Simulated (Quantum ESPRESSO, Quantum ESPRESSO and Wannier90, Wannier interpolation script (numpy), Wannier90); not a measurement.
**FePt: Hall response at cheaper and tighter settings**

Aim: repeat the whole chain for FePt with tighter settings, and see what each step buys.

Program: Quantum ESPRESSO and Wannier90. Level of theory: PBE, plane waves, spinors with spin–orbit coupling; Wannier interpolation. Results are calculated unless marked as measured.

**What experiment says.** Anomalous Hall conductivity: 1267 S/cm in size; the part that does not scale with the conductivity (intrinsic and side jump) in epitaxial L1₀ films, from K. M. Seemann et al., arXiv:0811.1258 (2008).

Most raw output is cut from this account.

**1. The starting structure**

Symmetry: P4/mmm, No. 123, tetragonal system. Conventional cell: a = 2.724 Å, b = 2.724 Å, c = 3.720 Å, α = 90.00°, β = 90.00°, γ = 90.00°. Nearest to Fe lie 8 Pt at 2.68 Å and 4 Fe at 2.72 Å. Nearest to Pt lie 8 Fe at 2.68 Å and 4 Pt at 2.72 Å. Farther neighbours are not listed.

Structure file:

```cif
data_structure
_symmetry_space_group_name_H-M 'P4/mmm'
_symmetry_Int_Tables_number 123
_cell_length_a 2.7235
_cell_length_b 2.7235
_cell_length_c 3.7200
_cell_angle_alpha 90.000
_cell_angle_beta 90.000
_cell_angle_gamma 90.000
_cell_volume 27.59
loop_
_atom_site_label
_atom_site_type_symbol
_atom_site_symmetry_multiplicity
_atom_site_Wyckoff_symbol
_atom_site_fract_x
_atom_site_fract_y
_atom_site_fract_z
_atom_site_occupancy
Fe1 Fe 1 a 0.00000 0.00000 0.00000 1
Pt1 Pt 1 d 0.50000 0.50000 0.50000 1
```

The cell is taken from the Crystallography Open Database. 

**2. The state with spin–orbit coupling, Quantum ESPRESSO**

Without spin–orbit coupling the anomalous Hall conductivity of a collinear magnet vanishes, so the run uses two-component states. It also sets the energy scale for the windows of the Wannier step. With the coupling on, the direction of the moments lowers the symmetry and decides which components may be finite.

Starting order: parallel moments, majority spin along (0.00, 0.00, 1.00).

scf.in reads:

```
&control
  calculation = 'scf', prefix = 'w', outdir = './tmp', pseudo_dir = './pseudo'
/
&system
  ibrav = 0, nat = 2, ntyp = 2
  ecutwfc = 68
  occupations = 'smearing', smearing = 'fd', degauss = 0.003675
  nbnd = 55
  noncolin = .true., lspinorb = .true.
  starting_magnetization(1) = 0.262, angle1(1) = 0.0000, angle2(1) = 0.0000
/
&electrons
  conv_thr = 1e-09, mixing_beta = 0.4, mixing_mode = 'plain', electron_maxstep = 100
/
CELL_PARAMETERS angstrom
 2.72350000 0.00000000 0.00000000
 0.00000000 2.72350000 0.00000000
 0.00000000 0.00000000 3.72000000
ATOMIC_SPECIES
 Fe 1.0 Fe.upf
 Pt 1.0 Pt.upf
ATOMIC_POSITIONS crystal
 Fe 0.00000000 0.00000000 0.00000000
 Pt 0.50000000 0.50000000 0.50000000
K_POINTS automatic
 6 6 5 0 0 0
```

Launch:

```console
> OMP_NUM_THREADS=1 mpirun -n 4 pw.x -nk 4 -in scf.in > scf.out
```

Wall time 40 s (4 MPI ranks of Intel Xeon at 2.70GHz, shared host).

Numbers from this step:

| Quantity | Value |
| --- | --- |
| Fermi energy | 20.79 eV |
| magnetization | 0, 0, 3.37 μB |
| absolute magnetization | 3.55 μB |

The run ends ferromagnetic, in the typed pattern.

**3. Non-self-consistent run**

This interface needs every point of a uniform mesh, without symmetry, and many empty states for the outer window.

nscf.in reads:

```
&control
  calculation = 'nscf', prefix = 'w', outdir = './tmp', pseudo_dir = './pseudo', verbosity = 'low'
/
&system
  ibrav = 0, nat = 2, ntyp = 2
  ecutwfc = 68
  occupations = 'smearing', smearing = 'fd', degauss = 0.003675
  nbnd = 90
  noncolin = .true., lspinorb = .true.
  starting_magnetization(1) = 0.262, angle1(1) = 0.0000, angle2(1) = 0.0000
  nosym = .true., noinv = .true.
/
&electrons
  conv_thr = 1e-09, mixing_beta = 0.4, mixing_mode = 'plain', electron_maxstep = 100, diago_full_acc = .true.
/
CELL_PARAMETERS angstrom
 2.72350000 0.00000000 0.00000000
 0.00000000 2.72350000 0.00000000
 0.00000000 0.00000000 3.72000000
ATOMIC_SPECIES
 Fe 1.0 Fe.upf
 Pt 1.0 Pt.upf
ATOMIC_POSITIONS crystal
 Fe 0.00000000 0.00000000 0.00000000
 Pt 0.50000000 0.50000000 0.50000000
K_POINTS crystal
48
 0.0000000000 0.0000000000 0.0000000000 0.02083333
 0.0000000000 0.0000000000 0.3333333333 0.02083333
 0.0000000000 0.0000000000 0.6666666667 0.02083333
 ... (the rest of the uniform mesh)
```

Launch:

```console
> OMP_NUM_THREADS=1 mpirun -n 4 pw.x -nk 4 -in nscf.in > nscf.out
```

The job ended after 65 s (4 MPI ranks).

**4. The interface to Wannier90**

Overlaps between neighbouring points give spreads and the position operator; the spin matrices serve the spin current.

pw2wan.in reads:

```
&inputpp
  outdir = './tmp', prefix = 'w', seedname = 'w'
  write_mmn = .true., write_amn = .true., write_spn = .true., spn_formatted = .true.
/
```

Launch:

```console
> OMP_NUM_THREADS=1 mpirun -n 4 pw2wannier90.x -in pw2wan.in > pw2wannier90.out
```

The job ended after 15 s (4 MPI ranks; 56 s of CPU time).

**5. Wannier90**

Wannier90 first disentangles the subspace, then fixes the gauge.

w.win reads:

```
num_wann = 36
num_bands = 74
exclude_bands = 1-16
dis_win_max = 65.86
dis_froz_max = 22.79
dis_num_iter = 200
dis_conv_tol = 1e-7
dis_mix_ratio = 0.8
num_iter = 200
conv_tol = 1e-6
conv_window = 4
num_print_cycles = 50
guiding_centres = true
spinors = true
spn_formatted = true
write_u_matrices = true
begin projections
f=0.000000,0.000000,0.000000:s;p;d
f=0.500000,0.500000,0.500000:s;p;d
end projections
begin unit_cell_cart
ang
 2.72350000 0.00000000 0.00000000
 0.00000000 2.72350000 0.00000000
 0.00000000 0.00000000 3.72000000
end unit_cell_cart
begin atoms_frac
Fe 0.00000000 0.00000000 0.00000000
Pt 0.50000000 0.50000000 0.50000000
end atoms_frac
mp_grid = 4 4 3
begin kpoints
 0.0000000000 0.0000000000 0.0000000000
 0.0000000000 0.0000000000 0.3333333333
 0.0000000000 0.0000000000 0.6666666667
 ... (the rest of the uniform mesh)
end kpoints
```

Launch:

```console
> OMP_NUM_THREADS=1 mpirun -n 4 wannier90.x w > wannier90.out
```

Numbers from this step:

```yaml
gauge_invariant_spread: 23.01 Å²
diagonal_spread: 0.004217 Å²
off_diagonal_spread: 5.732 Å²
total_spread: 28.75 Å²
```

Interpolated by postw90 (geninterp) along a path through the zone, the model misses the run's bands near the Fermi energy by 28 meV r.m.s. (243 meV at most).

**6. Interpolation on dense meshes**

The Berry curvature peaks sharply where spin–orbit coupling splits states near the Fermi energy, so the sum is repeated on finer meshes, and a temperature smooths the occupation step.

A script takes Wannier90's subspace and gauge as they are, with no iterations of its own, and reads the exact spin matrices. Pairs of states closer than 0.02 eV are damped in the spin and orbital sums (the key broadening serves the optics alone). Meshes are rounded to multiples of the Wannier mesh, and the results are averaged over the point group, which imposes its zeros and equalities. The key l_leaves_out drops the listed p shells from the orbital operator. Vectors are given as (σ_yz, σ_zx, σ_xy). The axis is that of the majority spin, which the programs print as a positive magnetization (up less down electrons); the magnetic moment of electrons points against their spin, so papers that count along it give the other sign.

berry.in reads:

```
seed = w
model = wannier90
reduce_mesh = true
fermi_energy = 20.78677
temperature = 300
threads = 4
electrons = 18
moments = 0.000 -0.000 3.046  -0.000 -0.000 0.394
meshes = 28 28 21  60 60 45  92 92 69
outer_window = 10.86 65.86
frozen_window = 10.86 22.79
l_leaves_out = 2 5  # p shells of the metals
broadening = 0.2
plane = -0.5 -0.0 -0.5  1 0 0  0 0 1
plane_points = 61
node_window = 0.2
node_mesh = 14
```

Launch:

```console
> python berry.py berry.in
```

Elapsed: 1.8 min, on 4 threads; peak memory 0.31 GiB.

The model follows the run's bands within 1.5 eV of the Fermi energy to 28 meV r.m.s. and 243 meV at worst, inside the 50 and 400 meV that were set as limits.

On the meshes from coarse to fine the Hall conductivity along the spin axis at 300 K reads -792, -749 and -785 S/cm. The last step changes it by about 5 %.

On the meshes from coarse to fine the spin Hall component z:xy at 300 K reads 287, 311 and 313 (hbar/e) S/cm. The last step changes it by under 1 %, so at the Fermi energy the sum has settled for this model.

T = 300 K, mesh [92, 92, 69]. Table of anomalous Hall conductivity, xy by shift of the Fermi energy, zero at the neutral filling:

shift of the Fermi energy (eV), anomalous Hall conductivity, xy (S/cm) and a bar from the least value:
```
    -1.50      -1415 ######
    -1.35      -1369 ######
    -1.20      -1346 #######
    -1.05      -2047 
    -0.95      -1871 ##
    -0.80      -2060 
    -0.65      -2093 
    -0.50      -1395 ######
    -0.35      -1134 ########
    -0.20       -939 ##########
    -0.05       -825 ###########
     0.00       -785 ############
     0.05       -738 ############
     0.20       -675 #############
     0.35       -573 #############
     0.50         29 ###################
     0.65       -118 #################
     0.80        -44 ##################
     0.95       -191 #################
     1.05        527 #######################
     1.20       1302 ##############################
     1.35       1055 ############################
     1.50        665 ########################
```

T = 300 K, mesh [92, 92, 69]. Spin Hall conductivity, z:xy against shift of the Fermi energy, zero at the neutral filling:

```tsv
shift of the Fermi energy (eV)	spin Hall conductivity, z:xy ((hbar/e) S/cm)
-1.50	485
-1.40	734
-1.35	795
-1.25	682
-1.20	581
-1.10	537
-1.00	597
-0.95	558
-0.85	484
-0.75	727
-0.70	820
-0.60	864
-0.55	849
-0.45	672
-0.35	498
-0.30	442
-0.20	374
-0.10	339
-0.05	326
0.00	313
0.05	304
0.10	301
0.20	300
0.30	308
0.35	316
0.45	346
0.55	444
0.60	436
0.70	412
0.75	452
0.85	505
0.95	541
1.00	572
1.10	582
1.20	611
1.25	608
1.35	580
1.40	569
1.50	585
```

**7. Self-consistent run, Quantum ESPRESSO**

The chain is run anew with the cutoff, the self-consistent mesh, the Wannier mesh and the top of the frozen window raised together, so their effects aren't told apart.

Starting order: parallel moments, majority spin along (0.00, 0.00, 1.00).

Edit scf.in of step 2 so:

```diff
@@ -5,3 +5,3 @@
   ibrav = 0, nat = 2, ntyp = 2
-  ecutwfc = 68
+  ecutwfc = 77
   occupations = 'smearing', smearing = 'fd', degauss = 0.003675
@@ -25,2 +25,2 @@
 K_POINTS automatic
- 6 6 5 0 0 0
+ 8 8 6 0 0 0
```

Launch:

```console
> OMP_NUM_THREADS=1 mpirun -n 4 pw.x -nk 4 -in scf.in > scf.out
```

Run time: 70 s. Hardware: 4 MPI ranks.

This step gave:

```
Fermi energy           : 20.69 eV
magnetization          : 0, 0, 3.36 μB
absolute magnetization : 3.54 μB
```

The run ends ferromagnetic, in the typed pattern.

Against the run before, the free energy moves by -217 meV an atom.

**8. Wannier90**

Wannier90 is run for this member, with up to 200 localisation steps.

Edit w.win of step 5 so:

```diff
@@ -3,4 +3,4 @@
 exclude_bands = 1-16
-dis_win_max = 65.86
-dis_froz_max = 22.79
+dis_win_max = 65.37
+dis_froz_max = 23.69
 dis_num_iter = 200
@@ -30,7 +30,7 @@
 end atoms_frac
-mp_grid = 4 4 3
+mp_grid = 5 5 4
 begin kpoints
  0.0000000000 0.0000000000 0.0000000000
- 0.0000000000 0.0000000000 0.3333333333
- 0.0000000000 0.0000000000 0.6666666667
+ 0.0000000000 0.0000000000 0.2500000000
+ 0.0000000000 0.0000000000 0.5000000000
  ... (the rest of the uniform mesh)
```

Launch:

```console
> OMP_NUM_THREADS=1 mpirun -n 4 wannier90.x w > wannier90.out
```

This step gave:

```yaml
gauge_invariant_spread: 24.16 Å²
diagonal_spread: 0.005687 Å²
off_diagonal_spread: 6.083 Å²
total_spread: 30.25 Å²
```

Interpolated by postw90 (geninterp) along a path through the zone, the model misses the run's bands near the Fermi energy by 16 meV r.m.s. (121 meV at most).

**9. Interpolation on dense meshes**

The same sums are made on Wannier90's model.

berry.in reads:

```
seed = w
model = wannier90
reduce_mesh = true
fermi_energy = 20.68950
temperature = 300
threads = 4
electrons = 18
moments = -0.000 0.000 3.030  -0.000 0.000 0.396
meshes = 30 30 24  60 60 48  90 90 72
outer_window = 10.87 65.37
frozen_window = 10.87 23.69
l_leaves_out = 2 5  # p shells of the metals
broadening = 0.2
plane = -0.5 -0.0 -0.5  1 0 0  0 0 1
plane_points = 61
node_window = 0.2
node_mesh = 14
```

Launch:

```console
> python berry.py berry.in
```

Elapsed: 2.5 min, on 4 threads; peak memory 0.45 GiB; 8.6 min of CPU time.

Counting electrons on the dense mesh moves the Fermi energy by +57 meV from the typed one; the mesh and smearing of the self-consistent run and the miss of the model all enter. All sums of the script use the moved value.

The model follows the run's bands within 1.5 eV of the Fermi energy to 16 meV r.m.s. and 121 meV at worst, inside the 50 and 400 meV that were set as limits.

On the meshes from coarse to fine the Hall conductivity along the spin axis at 300 K reads -821, -802 and -834 S/cm. The last step changes it by about 4 %.

On the meshes from coarse to fine the spin Hall component z:xy at 300 K reads 335, 323 and 325 (hbar/e) S/cm. The last step changes it by under 1 %, so at the Fermi energy the sum has settled for this model.

**10. SCF on spinors, Quantum ESPRESSO**

Starting order: parallel moments, majority spin along (0.00, 0.00, 1.00).

Edit scf.in of step 7 so:

```diff
@@ -5,3 +5,3 @@
   ibrav = 0, nat = 2, ntyp = 2
-  ecutwfc = 77
+  ecutwfc = 90
   occupations = 'smearing', smearing = 'fd', degauss = 0.003675
@@ -25,2 +25,2 @@
 K_POINTS automatic
- 8 8 6 0 0 0
+ 10 10 7 0 0 0
```

Launch:

```console
> OMP_NUM_THREADS=1 mpirun -n 4 pw.x -nk 4 -in scf.in > scf.out
```

The job ended after 2.5 min (4 MPI ranks).

Read from the output:

```yaml
fermi_energy: 20.79 eV
magnetization: 0, 0, 3.34 μB
absolute_magnetization: 3.52 μB
```

The run ends ferromagnetic, in the typed pattern.

Against the run before, the free energy moves by -18 meV an atom.

**11. Wannier90**

Edit w.win of step 8 so:

```diff
@@ -3,4 +3,4 @@
 exclude_bands = 1-16
-dis_win_max = 65.37
-dis_froz_max = 23.69
+dis_win_max = 65.69
+dis_froz_max = 24.79
 dis_num_iter = 200
@@ -30,7 +30,7 @@
 end atoms_frac
-mp_grid = 5 5 4
+mp_grid = 6 6 5
 begin kpoints
  0.0000000000 0.0000000000 0.0000000000
- 0.0000000000 0.0000000000 0.2500000000
- 0.0000000000 0.0000000000 0.5000000000
+ 0.0000000000 0.0000000000 0.2000000000
+ 0.0000000000 0.0000000000 0.4000000000
  ... (the rest of the uniform mesh)
```

Launch:

```console
> OMP_NUM_THREADS=1 mpirun -n 4 wannier90.x w > wannier90.out
```

This step gave:

```
gauge-invariant spread : 24.72 Å²
diagonal spread        : 0.009453 Å²
off-diagonal spread    : 6.680 Å²
total spread           : 31.41 Å²
```

Interpolated by postw90 (geninterp) along a path through the zone, the model misses the run's bands near the Fermi energy by 5.4 meV r.m.s. (41 meV at most).

**12. Sums over the zone**

berry.in reads:

```
seed = w
model = wannier90
reduce_mesh = true
fermi_energy = 20.78890
temperature = 300
threads = 4
electrons = 18
moments = 0.000 0.000 3.019  0.000 0.000 0.388
meshes = 30 30 25  60 60 50  90 90 75
outer_window = 10.87 65.69
frozen_window = 10.87 24.79
l_leaves_out = 2 5  # p shells of the metals
broadening = 0.2
plane = -0.5 -0.0 -0.5  1 0 0  0 0 1
plane_points = 61
node_window = 0.2
node_mesh = 14
```

Launch:

```console
> python berry.py berry.in
```

Elapsed: 2.9 min, on 4 threads; peak memory 0.72 GiB.

Counting electrons on the dense mesh moves the Fermi energy by -29 meV from the typed one; the mesh and smearing of the self-consistent run and the miss of the model all enter. All sums of the script use the moved value.

The model follows the run's bands within 1.5 eV of the Fermi energy to 5.4 meV r.m.s. and 41 meV at worst, inside the 50 and 400 meV that were set as limits.

On the meshes from coarse to fine the Hall conductivity along the spin axis at 300 K reads -834, -836 and -833 S/cm. The last step changes it by under 1 %, so at the Fermi energy the sum has settled for this model.

On the meshes from coarse to fine the spin Hall component z:xy at 300 K reads 333, 331 and 331 (hbar/e) S/cm. The last step changes it by under 1 %, so at the Fermi energy the sum has settled for this model.

**13. Trends**

```tsv
run	Hall conductivity along the spin axis (S/cm)	spin Hall conductivity ((hbar/e) S/cm)	miss along the path near the Fermi energy, r.m.s. (eV)
925.2 eV, SCF 6×6×5, Wannier 4×4×3	-785	313	0.0279
1047.6 eV, SCF 8×8×6, Wannier 5×5×4	-834	325	0.0159
1224.5 eV, SCF 10×10×7, Wannier 6×6×5	-833	331	0.0054
```

The runs together. Table of anomalous Hall conductivity by shift of the Fermi energy, zero at the neutral filling:

```tsv
shift of the Fermi energy (eV)	925.2 eV, SCF 6×6×5, Wannier 4×4×3 (S/cm)	1047.6 eV, SCF 8×8×6, Wannier 5×5×4 (S/cm)	1224.5 eV, SCF 10×10×7, Wannier 6×6×5 (S/cm)
-1.50	-1415	-1284	-1333
-1.40	-1443	-1418	-1395
-1.35	-1369	-1520	-1438
-1.25	-1308	-1580	-1628
-1.20	-1346	-1450	-1463
-1.10	-1781	-1330	-1379
-1.00	-1993	-1589	-1667
-0.95	-1871	-1506	-1638
-0.85	-1982	-1780	-1937
-0.75	-2034	-2174	-2074
-0.70	-2030	-2112	-2021
-0.60	-1942	-2154	-2146
-0.55	-1600	-2032	-1974
-0.45	-1289	-1439	-1438
-0.35	-1134	-1168	-1239
-0.30	-1047	-1104	-1167
-0.20	-939	-1016	-1063
-0.10	-858	-919	-953
-0.05	-825	-883	-890
0.00	-785	-834	-833
0.05	-738	-777	-801
0.10	-709	-742	-781
0.20	-675	-668	-699
0.30	-623	-530	-614
0.35	-573	-469	-544
0.45	-227	-88.8	-104
0.55	120	340	252
0.60	19.2	186	124
0.70	-146	-81.1	-100
0.75	-82.6	-38.2	-70.6
0.85	-141	-147	-232
0.95	-191	4.4	-136
1.00	109	244	199
1.10	940	791	875
1.20	1302	1072	1153
1.25	1218	1098	1165
1.35	1055	1068	1154
1.40	952	989	1096
1.50	665	843	863
```

**14. Summary of results**

* Hall conductivity along the spin axis, 925.2 eV, SCF 6×6×5, Wannier 4×4×3: -785 S/cm
* Hall conductivity along the spin axis, 1047.6 eV, SCF 8×8×6, Wannier 5×5×4: -834 S/cm
* Hall conductivity along the spin axis, 1224.5 eV, SCF 10×10×7, Wannier 6×6×5: -833 S/cm

What this shows: From the first to the last of the runs compared the Hall conductivity along the spin axis goes from -785 to -833 S/cm; the last two runs differ by about 1, less than the last mesh step of their own sums (32), so at the Fermi energy no effect of these settings is shown. In doubt for 925.2 eV, SCF 6×6×5, Wannier 4×4×3: the spin Hall value (on the coarsest mesh the averaging over the point group removed a part that isn't small against it). The spin Hall value goes 313? → 325 → 331 (? marks a value in doubt). The net moment goes 3.37 → 3.36 → 3.34 μB, and the miss along the path 28 → 16 → 5.4 meV. Only the intrinsic part is computed; wherever there are carriers, scattering adds side-jump and skew parts of either sign. The typed magnetic state was kept.

Computed beside measured (sizes):

```tsv
run	computed (S/cm)	measured	ratio
925.2 eV, SCF 6×6×5, Wannier 4×4×3	785	1267	0.62
1047.6 eV, SCF 8×8×6, Wannier 5×5×4	834	1267	0.66
1224.5 eV, SCF 10×10×7, Wannier 6×6×5	833	1267	0.66
```

How well it matches: The last run gives 0.66 of the measured value, the right size but not more. The cited paper computes 818 S/cm itself, close to the value here, so the miss is not peculiar to this run. The measured part still holds the side jump, and samples differ; the intrinsic part is sensitive to where the functional puts states near the Fermi energy.

[Logs and program files are shortened in this print: banners, set-up blocks, solver, clock and traceback lines can be left out without a mark of their own.]

[Logs are printed without paths, hosts, clocks, repeated set-up lines and the standing remarks that a program may print on its own settings, such as how far it seeks lower states.]

[Hosts, paths, dates, database ids (printed as entryN), source tags and the programs' standing remarks are cut or masked in the printed files.]

[Where a cell is said to come from a database of computed structures, the database is the Materials Project.]

[Lattice constants of own cells that a recipe calls measured were typed without a cited source.]

[This study's Quantum ESPRESSO runs used version 7.5.]
